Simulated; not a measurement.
# GaN (F-43m): V_N-Pt_Ga, q = 0

Aim: the structure, spin and electronic states of V_N-Pt_Ga in GaN (F-43m) with charge 0. The model is a cell of 54 host atoms with 1 site emptied and Pt put on another atom's site.

Program: an electronic-structure code. Level of theory: plane-wave PAW DFT, r2SCAN; relaxation and single points of a defect supercell. Results are calculated unless marked as measured.

### Step 1. The starting structure

The cell holds 53 atoms: 26 Ga, 26 N and 1 Pt. Cell: a = 9.542 Å, b = 9.542 Å, c = 9.542 Å, α = 60.0°, β = 60.0°, γ = 60.0°. It derives from GaN (space group F-43m). Nearest the centre at fractional (0.375, 0.375, 0.542): Pt28 at 0.97 Å, N24 at 2.45 Å, Ga44 at 2.45 Å, Ga32 at 2.45 Å, Ga27 at 2.45 Å, N12 at 2.45 Å, N29 at 2.45 Å, Ga46 at 3.33 Å.

As a file:

```xyz
53
Lattice="0.0000 6.7473 6.7473 6.7473 0.0000 6.7473 6.7473 6.7473 0.0000" Properties=species:S:1:pos:R:3 pbc="T T T"
Ga    0.0000    0.0000    0.0000
N     1.1245    1.1245    1.1245
Ga    2.2491    2.2491    0.0000
N     3.3736    3.3736    1.1245
Ga    4.4982    4.4982    0.0000
N     5.6227    5.6227    1.1245
Ga    2.2491    0.0000    2.2491
N     3.3736    1.1245    3.3736
Ga    4.4982    2.2491    2.2491
N     5.6227    3.3736    3.3736
Ga    6.7473    4.4982    2.2491
N     7.8718    5.6227    3.3736
Ga    4.4982    0.0000    4.4982
N     5.6227    1.1245    5.6227
Ga    6.7473    2.2491    4.4982
N     7.8718    3.3736    5.6227
Ga    8.9964    4.4982    4.4982
N    10.1209    5.6227    5.6227
Ga    0.0000    2.2491    2.2491
N     1.1245    3.3736    3.3736
Ga    2.2491    4.4982    2.2491
N     3.3736    5.6227    3.3736
Ga    4.4982    6.7473    2.2491
N     5.6227    7.8718    3.3736
Ga    2.2491    2.2491    4.4982
N     3.3736    3.3736    5.6227
Ga    4.4982    4.4982    4.4982
Pt    6.7473    6.7473    4.4982
N     7.8718    7.8718    5.6227
Ga    4.4982    2.2491    6.7473
N     5.6227    3.3736    7.8718
Ga    6.7473    4.4982    6.7473
N     7.8718    5.6227    7.8718
Ga    8.9964    6.7473    6.7473
N    10.1209    7.8718    7.8718
Ga    0.0000    4.4982    4.4982
N     1.1245    5.6227    5.6227
Ga    2.2491    6.7473    4.4982
N     3.3736    7.8718    5.6227
Ga    4.4982    8.9964    4.4982
N     5.6227   10.1209    5.6227
Ga    2.2491    4.4982    6.7473
N     3.3736    5.6227    7.8718
Ga    4.4982    6.7473    6.7473
N     5.6227    7.8718    7.8718
Ga    6.7473    8.9964    6.7473
N     7.8718   10.1209    7.8718
Ga    4.4982    4.4982    8.9964
N     5.6227    5.6227   10.1209
Ga    6.7473    6.7473    8.9964
N     7.8718    7.8718   10.1209
Ga    8.9964    8.9964    8.9964
N    10.1209   10.1209   10.1209
```

The host's dielectric constants go in as inputs: 6.00 for the electrons alone, 10.56 with the ions, computed on the host (DFPT, PBEsol, on the r2SCAN cell), and a cell off the functional's own equilibrium shifts the ionic part.

The cell's shortest repeat is 9.5 Å.

### Step 2. Relaxing the atoms, r2SCAN

Random displacements of about 0.05 Å break the site symmetry at the start, so that the relaxation can reach a distorted minimum if there is one. Forces are taken on a 2×2×2 shifted mesh.

Input file q0.relax/input.yaml:

```yaml
crystal:
  lattice:
    - [0.0, 6.74729083, 6.74729083]
    - [6.74729083, 0.0, 6.74729083]
    - [6.74729083, 6.74729083, 0.0]
  atoms:
    - { symbol: Ga, position: [0.0, 0.0, 0.0] }
    - { symbol: "N", position: [0.08333333, 0.08333333, 0.08333333] }
    - { symbol: Ga, position: [0.0, 0.0, 0.33333333] }
    - { symbol: "N", position: [0.08333333, 0.08333333, 0.41666667] }
    - { symbol: Ga, position: [0.0, 0.0, 0.66666667] }
    - { symbol: "N", position: [0.08333333, 0.08333333, 0.75] }
    - { symbol: Ga, position: [0.0, 0.33333333, 0.0] }
    - { symbol: "N", position: [0.08333333, 0.41666667, 0.08333333] }
    - { symbol: Ga, position: [0.0, 0.33333333, 0.33333333] }
    - { symbol: "N", position: [0.08333333, 0.41666667, 0.41666667] }
    - { symbol: Ga, position: [0.0, 0.33333333, 0.66666667] }
    - { symbol: "N", position: [0.08333333, 0.41666667, 0.75] }
    - { symbol: Ga, position: [0.0, 0.66666667, 0.0] }
    - { symbol: "N", position: [0.08333333, 0.75, 0.08333333] }
    - { symbol: Ga, position: [0.0, 0.66666667, 0.33333333] }
    - { symbol: "N", position: [0.08333333, 0.75, 0.41666667] }
    - { symbol: Ga, position: [0.0, 0.66666667, 0.66666667] }
    - { symbol: "N", position: [0.08333333, 0.75, 0.75] }
    - { symbol: Ga, position: [0.33333333, 0.0, 0.0] }
    - { symbol: "N", position: [0.41666667, 0.08333333, 0.08333333] }
    - { symbol: Ga, position: [0.33333333, 0.0, 0.33333333] }
    - { symbol: "N", position: [0.41666667, 0.08333333, 0.41666667] }
    - { symbol: Ga, position: [0.33333333, 0.0, 0.66666667] }
    - { symbol: "N", position: [0.41666667, 0.08333333, 0.75] }
    - { symbol: Ga, position: [0.33333333, 0.33333333, 0.0] }
    - { symbol: "N", position: [0.41666667, 0.41666667, 0.08333333] }
    - { symbol: Ga, position: [0.33333333, 0.33333333, 0.33333333] }
    - { symbol: Pt, position: [0.33333333, 0.33333333, 0.66666667] }
    - { symbol: "N", position: [0.41666667, 0.41666667, 0.75] }
    - { symbol: Ga, position: [0.33333333, 0.66666667, 0.0] }
    - { symbol: "N", position: [0.41666667, 0.75, 0.08333333] }
    - { symbol: Ga, position: [0.33333333, 0.66666667, 0.33333333] }
    - { symbol: "N", position: [0.41666667, 0.75, 0.41666667] }
    - { symbol: Ga, position: [0.33333333, 0.66666667, 0.66666667] }
    - { symbol: "N", position: [0.41666667, 0.75, 0.75] }
    - { symbol: Ga, position: [0.66666667, 0.0, 0.0] }
    - { symbol: "N", position: [0.75, 0.08333333, 0.08333333] }
    - { symbol: Ga, position: [0.66666667, 0.0, 0.33333333] }
    - { symbol: "N", position: [0.75, 0.08333333, 0.41666667] }
    - { symbol: Ga, position: [0.66666667, 0.0, 0.66666667] }
    - { symbol: "N", position: [0.75, 0.08333333, 0.75] }
    - { symbol: Ga, position: [0.66666667, 0.33333333, 0.0] }
    - { symbol: "N", position: [0.75, 0.41666667, 0.08333333] }
    - { symbol: Ga, position: [0.66666667, 0.33333333, 0.33333333] }
    - { symbol: "N", position: [0.75, 0.41666667, 0.41666667] }
    - { symbol: Ga, position: [0.66666667, 0.33333333, 0.66666667] }
    - { symbol: "N", position: [0.75, 0.41666667, 0.75] }
    - { symbol: Ga, position: [0.66666667, 0.66666667, 0.0] }
    - { symbol: "N", position: [0.75, 0.75, 0.08333333] }
    - { symbol: Ga, position: [0.66666667, 0.66666667, 0.33333333] }
    - { symbol: "N", position: [0.75, 0.75, 0.41666667] }
    - { symbol: Ga, position: [0.66666667, 0.66666667, 0.66666667] }
    - { symbol: "N", position: [0.75, 0.75, 0.75] }
  host:
    repeats: [3, 3, 3]
    atoms:
      - { symbol: Ga, position: [0.0, 0.0, 0.0] }
      - { symbol: "N", position: [0.25, 0.25, 0.25] }
basis:
  ecutwfc: 500
  xc_grid: 2
hamiltonian:
  xc: r2scan
  pseudopotentials: { kind: paw, paw: { folder: soft_1 } }
kpoints:
  mp_grid: { grid: [2, 2, 2], shift: [0.5, 0.5, 0.5] }
scf:
  occupations: { method: fixed }
  max_iter: 80
output:
  forces: true
  charged_corrections:
    epsilon: 6.0
    static_epsilon: 10.56
    defect_position: [0.375, 0.375, 0.541667]
relax:
  f_tol: 0.02
  max_steps: 80
  random_displacement: { amplitude: 0.05, seed: 9719 }
checkpoint:
  write: "../q0.relax.run"
  compress: false
  write_wavefunctions: true
  write_every: 100000
```

The run is started by

```
$ dft run input.yaml --threads 4 --pin off --max-ram 15073MiB --backend cpu --events-out ev --progress --plain --runs-dir out
```

Numbers of over 12 decimals in the logs are rounded to 6 here.

Output:

```text
[... repeated set-up lines and file paths are left out, and long positions are rounded to six places ...]
Engine: dft, aarch64-unknown-linux-gnu
Pseudopotentials: kind: paw
Pseudopotential: Ga, paw, valence charge 13, recommended cutoff 500 eV (meta_gga), soft_1/Ga.paw
Pseudopotential: N, paw, valence charge 5, recommended cutoff 500 eV (meta_gga), soft_1/N.paw
Pseudopotential: Pt, paw, valence charge 18, recommended cutoff 500 eV (meta_gga), soft_1/Pt.paw
Functional definition: r2SCAN
  parameter k0 = 0.174
  parameter k1 = 0.065
  parameter a1 = 4.9479
  exchange = r2scan_x(k0 = k0, k1 = k1, a1 = a1)
  correlation = r2scan_c
Crystal: 53 atoms, lattice volume = 614.353 Å³
Basis set: ecut = 500 eV, 15593 PW (Γ), exchange–correlation on 144×144×144 points (8 copies of the dense FFT grid, shifted against one another)
Bands: 296, of which v1, the nominal top of the filled ones, is band 243 counted from 1 (242 counted from 0)
Symmetry: 1 space group operations
k-points: 4 of 8 (time reversal used)
Non-local potential: Ga, projectors of the file, l = 0: 2, l = 1: 2, l = 2: 3, l = 3: 1
Non-local potential: N, projectors of the file, l = 0: 2, l = 1: 2, l = 2: 1
Non-local potential: Pt, projectors of the file, l = 0: 3, l = 1: 2, l = 2: 2, l = 3: 1
PAW form: soft (Blöchl's): semilocal exchange-correlation on the pseudo side does not see the compensation charge
PAW frozen core: Ga, regenerated for the run's functional (the file was generated under x = pbe(κ = 0.804, μ = 0.219515), c = pbe(β = 0.066725))
PAW frozen core: N, regenerated for the run's functional (the file was generated under x = pbe(κ = 0.804, μ = 0.219515), c = pbe(β = 0.066725))
PAW frozen core: Pt, regenerated for the run's functional (the file was generated under x = pbe(κ = 0.804, μ = 0.219515), c = pbe(β = 0.066725))
PAW one-centre angular grid: Ga, 590 points (default); XC on 160 Gauss nodes
PAW one-centre angular grid: N, 302 points (default); XC on 160 Gauss nodes
PAW one-centre angular grid: Pt, 590 points (default); XC on 160 Gauss nodes
Initial density: superposition of atomic densities (chi_scale 0.1, normalization cell, long waves kept (reshape's long-wave potential 0.17 eV rms))
Initial wavefunctions: pseudopotential atomic-orbital guess
Functional: x = r2scan, c = r2scan; τ floored in thin density (d = 2e-4 eV/Å³)
SCF iter   1: F=—  HF=-121132.261784 eV  |F-HF|=—  |Δ(HF+E_count)|=         —  Δρ=1.24e-1  dr2=1.09e2  dr2_τ=9.50e0  ethr=3.10e-3  ⟨swp⟩=4.5  Hψ=3123  notcnv=0  defer=204
preconditioner: auto → Resta (q_TF=auto, 2.624 Å⁻¹)  ε∞=4.5  [insulator: Δε(μ)=0.049 eV  Ē_g=17.536 eV  n_scr=168 (ndim 8)  ℏωp=32.8 eV  f_vac=0.000  ε∞_Penn≈4.5]
SCF iter   2: F=—  HF=-121117.789032 eV  |F-HF|=—  |Δ(HF+E_count)|=    1.45e1  Δρ=6.20e-2  dr2=2.47e1  dr2_τ=5.86e0  ethr=3.10e-3  ⟨swp⟩=3.2  Hψ=2317  notcnv=0  defer=200
SCF iter   3: F=—  HF=-121116.300286 eV  |F-HF|=—  |Δ(HF+E_count)|=    1.49e0  Δρ=3.24e-2  dr2=4.21e0  dr2_τ=5.95e-1  ethr=3.10e-3  ⟨swp⟩=3.0  Hψ=2293  notcnv=0  defer=203
SCF iter   4: F=—  HF=-121116.492628 eV  |F-HF|=—  |Δ(HF+E_count)|=   1.92e-1  Δρ=1.60e-2  dr2=1.48e0  dr2_τ=6.88e-2  ethr=8.65e-4  ⟨swp⟩=2.0  Hψ=1312  notcnv=0  defer=202
SCF iter   5: F=—  HF=-121116.305299 eV  |F-HF|=—  |Δ(HF+E_count)|=   1.87e-1  Δρ=3.94e-3  dr2=1.50e-1  dr2_τ=5.53e-3  ethr=3.04e-4  ⟨swp⟩=2.0  Hψ=1869  notcnv=0  defer=204
SCF iter   6: F=—  HF=-121116.305623 eV  |F-HF|=—  |Δ(HF+E_count)|=   3.24e-4  Δρ=1.57e-3  dr2=1.51e-2  dr2_τ=1.18e-3  ethr=3.09e-5  ⟨swp⟩=3.0  Hψ=1961  notcnv=0  defer=204
SCF iter   7: F=—  HF=-121116.307536 eV  |F-HF|=—  |Δ(HF+E_count)|=   1.91e-3  Δρ=6.32e-4  dr2=3.31e-3  dr2_τ=2.97e-4  ethr=3.11e-6  ⟨swp⟩=2.5  Hψ=1967  notcnv=0  defer=204
SCF iter   8: F=—  HF=-121116.306925 eV  |F-HF|=—  |Δ(HF+E_count)|=   6.11e-4  Δρ=2.07e-4  dr2=4.66e-4  dr2_τ=1.97e-5  ethr=6.81e-7  ⟨swp⟩=2.0  Hψ=2090  notcnv=0  defer=204
SCF iter   9: F=—  HF=-121116.306922 eV  |F-HF|=—  |Δ(HF+E_count)|=   2.61e-6  Δρ=9.07e-5  dr2=5.46e-5  dr2_τ=7.20e-6  ethr=9.58e-8  ⟨swp⟩=2.0  Hψ=1965  notcnv=0  defer=204
SCF iter  10: F=-121116.306920 eV  HF=-121116.306920 eV  |F-HF|=1.10e-7  |Δ(HF+E_count)|=   2.23e-6  Δρ=2.56e-5  dr2=3.55e-6  dr2_τ=3.75e-7  ethr=2.06e-9  ⟨swp⟩=4.0  Hψ=4116  notcnv=0
SCF 1 converged in 10 iterations: F = -121116.306920 eV  dr2 = 3.55e-6
  greatest PAW one-centre occupation: 1.000 electrons in one spin orbital (limit 2), on the Pt atom at site 27 (counted from 0), in its partial waves of l = 0
relax step   1: F+E_penalty+E_count = -121116.30691991 eV  Δ(F+E_penalty+E_count) = +0.000e0 eV  max|allowed force component| = 3.032e0 eV/Å  Δτ_max = 0.0000 Å  (10 SCF iters, dr2 threshold 1.00e-5 eV, accepted)
[... the SCF cycles and remarks between the steps are left out from here to the last step ...]
relax step   2: F+E_penalty+E_count = -121117.96386137 eV  Δ(F+E_penalty+E_count) = -1.657e0 eV  max|allowed force component| = 1.394e0 eV/Å  Δτ_max = 0.1407 Å  (7 SCF iters, dr2 threshold 1.00e-4 eV, accepted)
relax step   3: F+E_penalty+E_count = -121118.73425658 eV  Δ(F+E_penalty+E_count) = -7.704e-1 eV  max|allowed force component| = 1.179e0 eV/Å  Δτ_max = 0.1956 Å  (8 SCF iters, dr2 threshold 1.00e-4 eV, accepted)
relax step   4: F+E_penalty+E_count = -121119.12678144 eV  Δ(F+E_penalty+E_count) = -3.925e-1 eV  max|allowed force component| = 8.315e-1 eV/Å  Δτ_max = 0.1952 Å  (8 SCF iters, dr2 threshold 1.00e-4 eV, accepted)
relax step   5: F+E_penalty+E_count = -121119.33475379 eV  Δ(F+E_penalty+E_count) = -2.080e-1 eV  max|allowed force component| = 2.175e-1 eV/Å  Δτ_max = 0.1951 Å  (8 SCF iters, dr2 threshold 1.00e-4 eV, accepted)
relax step   6: F+E_penalty+E_count = -121119.15755795 eV  Δ(F+E_penalty+E_count) = +1.772e-1 eV  max|allowed force component| = 7.301e-1 eV/Å  Δτ_max = 0.1794 Å  (10 SCF iters, dr2 threshold 3.24e-6 eV, rejected (line search))
relax step   7: F+E_penalty+E_count = -121119.36447596 eV  Δ(F+E_penalty+E_count) = -2.972e-2 eV  max|allowed force component| = 1.755e-1 eV/Å  Δτ_max = 0.0637 Å  (12 SCF iters, accepted)
relax step   8: F+E_penalty+E_count = -121119.37007407 eV  Δ(F+E_penalty+E_count) = -5.598e-3 eV  max|allowed force component| = 9.328e-2 eV/Å  Δτ_max = 0.0455 Å  (8 SCF iters, dr2 threshold 2.11e-6 eV, accepted)
relax step   9: F+E_penalty+E_count = -121119.37265537 eV  Δ(F+E_penalty+E_count) = -2.581e-3 eV  max|allowed force component| = 1.591e-2 eV/Å  Δτ_max = 0.0151 Å  (7 SCF iters, dr2 threshold 2.46e-6 eV, accepted)
iter 1 solved again at ethr=4.37e-10 eV; its pass at ethr=3.10e-3 eV (dr2=2.13e-6 eV) is discarded
SCF iter   1: F=—  HF=-121119.372656 eV  |F-HF|=—  |Δ(HF+E_count)|=         —  Δρ=1.68e-5  dr2=2.13e-6  dr2_τ=1.26e-7  ethr=4.37e-10  ⟨swp⟩=1.0  Hψ=3012  notcnv=0  defer=187
SCF iter   2: F=—  HF=-121119.372656 eV  |F-HF|=—  |Δ(HF+E_count)|=   1.35e-7  Δρ=1.71e-5  dr2=2.29e-6  dr2_τ=1.85e-7  ethr=4.37e-10  ⟨swp⟩=2.0  Hψ=1861  notcnv=0  defer=187
SCF iter   3: F=—  HF=-121119.372656 eV  |F-HF|=—  |Δ(HF+E_count)|=   5.07e-8  Δρ=1.02e-5  dr2=7.96e-7  dr2_τ=6.16e-8  ethr=4.37e-10  ⟨swp⟩=2.0  Hψ=1861  notcnv=0  defer=187
SCF iter   4: F=—  HF=-121119.372656 eV  |F-HF|=—  |Δ(HF+E_count)|=   3.04e-8  Δρ=4.56e-6  dr2=1.63e-7  dr2_τ=1.00e-8  ethr=1.64e-10  ⟨swp⟩=2.0  Hψ=1054  notcnv=0  defer=187
SCF iter   5: F=-121119.372656 eV  HF=-121119.372656 eV  |F-HF|=7.57e-10  |Δ(HF+E_count)|=   1.69e-8  Δρ=1.29e-6  dr2=1.17e-8  dr2_τ=5.52e-10  ethr=2.06e-11  ⟨swp⟩=3.0  Hψ=3144  notcnv=0
SCF 10 converged in 5 iterations: F = -121119.372656 eV  dr2 = 1.17e-8
relax step  10: F+E_penalty+E_count = -121119.37265641 eV  Δ(F+E_penalty+E_count) = -1.040e-6 eV  max|allowed force component| = 1.585e-2 eV/Å  Δτ_max = 0.0000 Å  (5 SCF iters, accepted)
NSCF: frozen V_eff on 4 k-points
the band table was solved once a step of the walk had ended and its energy, with any forces and stress, was formed, with the checks that follow a solve (4527 applications of the Hamiltonian). They found nothing against the state; [...]
iter 1 solved again at ethr=2.42e-12 eV; its pass at ethr=3.10e-3 eV (dr2=1.17e-8 eV) is discarded
SCF iter   1: F=—  HF=-121119.372656 eV  |F-HF|=—  |Δ(HF+E_count)|=         —  Δρ=1.29e-6  dr2=1.16e-8  dr2_τ=5.52e-10  ethr=2.42e-12  ⟨swp⟩=3.0  Hψ=4291  notcnv=0
SCF iter   2: F=-121119.372656 eV  HF=-121119.372656 eV  |F-HF|=2.39e-9  |Δ(HF+E_count)|=   2.08e-9  Δρ=1.05e-6  dr2=8.24e-9  dr2_τ=5.85e-10  ethr=2.40e-12  ⟨swp⟩=3.0  Hψ=2483  notcnv=0
SCF 11 converged in 2 iterations: F = -121119.372656 eV  dr2 = 8.24e-9
NSCF: frozen V_eff on 4 k-points
the band table was solved once a step of the walk had ended and its energy, with any forces and stress, was formed, with the checks that follow a solve (3532 applications of the Hamiltonian). They found nothing against the state; [...]
SCF converged after 2 iterations
Free energy (F): -121119.372656 eV
Harris-Foulkes:  -121119.372656 eV  (|F-HF|=2.39e-9)
Internal energy: -121119.372656 eV  (E = F + TS)
E sigma→0 (E₀):  -121119.372656 eV
Fermi energy:    10.015066 eV
--- Per-component energies (eV) ---
  E_band       = -707.560038
  E_kinetic    = 6838.223397
  E_local      = -38771.878433  (includes V_loc(G=0)·N_el)
  E_nonlocal   = -1176.394315
  E_hartree    = 24096.323760
  E_xc         = -3228.282025
  E_vxc        = -3935.065395  (∫ρ·V_xc dr)
  E_paw        = -65179.095258  (= ΣΔE_a)
  E_vpaw       = -12073.668725  (= ΣTr[D̂ρ^β])
  E_aug_tail   = 0.001196  (compensation charges beyond the density's cutoff)
  E_vtau       = 218.574667  (kinetic-family band-sum trace: ∫τ·v_τ [+ j·A + Jᵃ·Aᵃ] dr)
  E_ewald      = -43680.290977
  E_core_change = -17.980001  (= ΣΔE_core)
  E_smearing   = -0.000000  (= −TS)
  E_closure    = -0.000000  (closes the sum)
  Σ components = -121119.372656   (vs F -121119.372656, Δ=0.00e0)
--- Forces (eV/Å), atoms counted from 1 ---
  atom   1  Ga    -0.00222455     0.00000532    -0.00900351
  atom   2  N      0.00198524     0.00311635    -0.00211415
  [... 7 atoms left out ...]
  atom  10  N     -0.00062930    -0.00219374    -0.00075251
  atom  11  Ga     0.00395463     0.00021264     0.00691084
  atom  12  N      0.00690166    -0.00418896     0.00279659
  [... 9 atoms left out ...]
  atom  22  N      0.00049462    -0.00076497    -0.00111166
  [... 1 atom left out ...]
  atom  24  N     -0.00761397     0.00354541     0.00054785
  [... 2 atoms left out ...]
  atom  27  Ga     0.00621797     0.00491502    -0.00158885
  atom  28  Pt    -0.00679344     0.00303445     0.00172421
  atom  29  N     -0.00399247    -0.00810759    -0.00273173
  [... 2 atoms left out ...]
  atom  32  Ga    -0.00182285    -0.00379013    -0.00114569
  [... 11 atoms left out ...]
  atom  44  Ga    -0.00885764     0.00013578    -0.00115533
  [... 9 atoms left out ...]
  max |Σ_I F_I| component: 2.47e-3 eV/Å
--- Band table (eV) ---
  k-point 0: bands = ["-89.8348", "-43.4326", "-43.4128", "-43.2626", [... 288 left out ...] "18.7980", "18.9058", "19.1133", "19.4025"]
  k-point 1: bands = ["-89.8348", "-43.4326", "-43.4128", "-43.2626", [... 288 left out ...] "18.6368", "18.6509", "18.7883", "19.2311"]
  [... further k-points left out ...]
--- Relaxed structure (10 steps of the walk, 9 accepted, 0 SCFs on fresh bases) ---
  F+E_penalty+E_count = -121119.37265641 eV   max|allowed force component| = 1.585e-2 eV/Å
  atoms:
    - { symbol: Ga, position: [-0.000135, 0.000426, 0.000675] }
    - { symbol: N, position: [0.084335, 0.084873, 0.081870] }
    [... 7 atoms left out ...]
    - { symbol: N, position: [0.078911, 0.417326, 0.418396] }
    - { symbol: Ga, position: [-0.000420, 0.333289, 0.667827] }
    - { symbol: N, position: [0.082292, 0.420406, 0.746295] }
    [... 9 atoms left out ...]
    - { symbol: N, position: [0.416792, 0.079429, 0.418375] }
    [... 1 atom left out ...]
    - { symbol: N, position: [0.419851, 0.082849, 0.746303] }
    [... 2 atoms left out ...]
    - { symbol: Ga, position: [0.330140, 0.330644, 0.350181] }
    - { symbol: Pt, position: [0.362649, 0.363389, 0.580868] }
    - { symbol: N, position: [0.417197, 0.417721, 0.754449] }
    [... 2 atoms left out ...]
    - { symbol: Ga, position: [0.329634, 0.665614, 0.342229] }
    [... 11 atoms left out ...]
    - { symbol: Ga, position: [0.665018, 0.330220, 0.342239] }
    [... 9 atoms left out ...]
```

Wall time 9.7 min (4 threads of Arm Neoverse V2, shared host); peak memory 5.2 GiB; 38 min of CPU time.

Step by step:

| step | energy less that of the first step (eV) | largest force component (eV/Å) |
| --- | --- | --- |
| 1 | 0.0000 | 3.0323 |
| 2 | -1.6569 | 1.3935 |
| 3 | -2.4273 | 1.1792 |
| 4 | -2.8199 | 0.8315 |
| 5 | -3.0278 | 0.2175 |
| 6 | -2.8506 | 0.7301 |
| 7 | -3.0576 | 0.1755 |
| 8 | -3.0632 | 0.0933 |
| 9 | -3.0657 | 0.0159 |
| 10 | -3.0657 | 0.0158 |

Relaxation step 6 was tried and not accepted.

The atoms that moved most (Å, from the sites as typed, ahead of the random displacement, the mean shift of all atoms taken out):

| atom | dx | dy | dz | length |
| --- | --- | --- | --- | --- |
| Pt28 | -0.386 | -0.388 | 0.397 | 0.676 |
| Ga27 | 0.085 | 0.086 | -0.043 | 0.128 |
| N26 | 0.055 | 0.055 | -0.038 | 0.086 |
| Ga44 | 0.029 | 0.042 | -0.036 | 0.062 |
| Ga32 | 0.043 | 0.028 | -0.035 | 0.062 |
| N31 | 0.029 | 0.027 | -0.022 | 0.045 |
| N43 | 0.027 | 0.029 | -0.022 | 0.045 |
| Ga19 | 0.003 | -0.025 | 0.035 | 0.043 |

The largest force component ends at 0.0158 eV/Å, within the tolerance of 0.02 eV/Å. The energy fell by 3.07 eV, counted from the randomly displaced start.

Neighbours of the ideal centre at the end:

| atom | distance (Å) |
| --- | --- |
| Pt28 | 0.306 |
| Ga27 | 2.332 |
| Ga44 | 2.414 |
| Ga32 | 2.418 |
| N24 | 2.443 |
| N12 | 2.446 |
| N29 | 2.502 |
| Ga23 | 3.326 |
| Ga11 | 3.328 |
| Ga40 | 3.328 |
| Ga46 | 3.330 |
| Ga34 | 3.332 |
| Ga17 | 3.333 |
| N45 | 3.337 |
| N33 | 3.340 |
| N39 | 3.348 |

[end of part 1 of 2]

[Logs are printed without paths, hosts, clocks, repeated set-up lines and the standing remarks that a program may print on its own settings, such as how far it seeks lower states.]

[Hosts, paths, dates, database ids (printed as entryN), source tags and the programs' standing remarks are cut or masked in the printed files.]

[A defect's name tells the site on which it was built; relaxed atoms can leave that site.]

[For some hosts the program warned that the k-mesh of the response run may be too coarse for force constants and the static dielectric constant; such warnings are not shown here.]
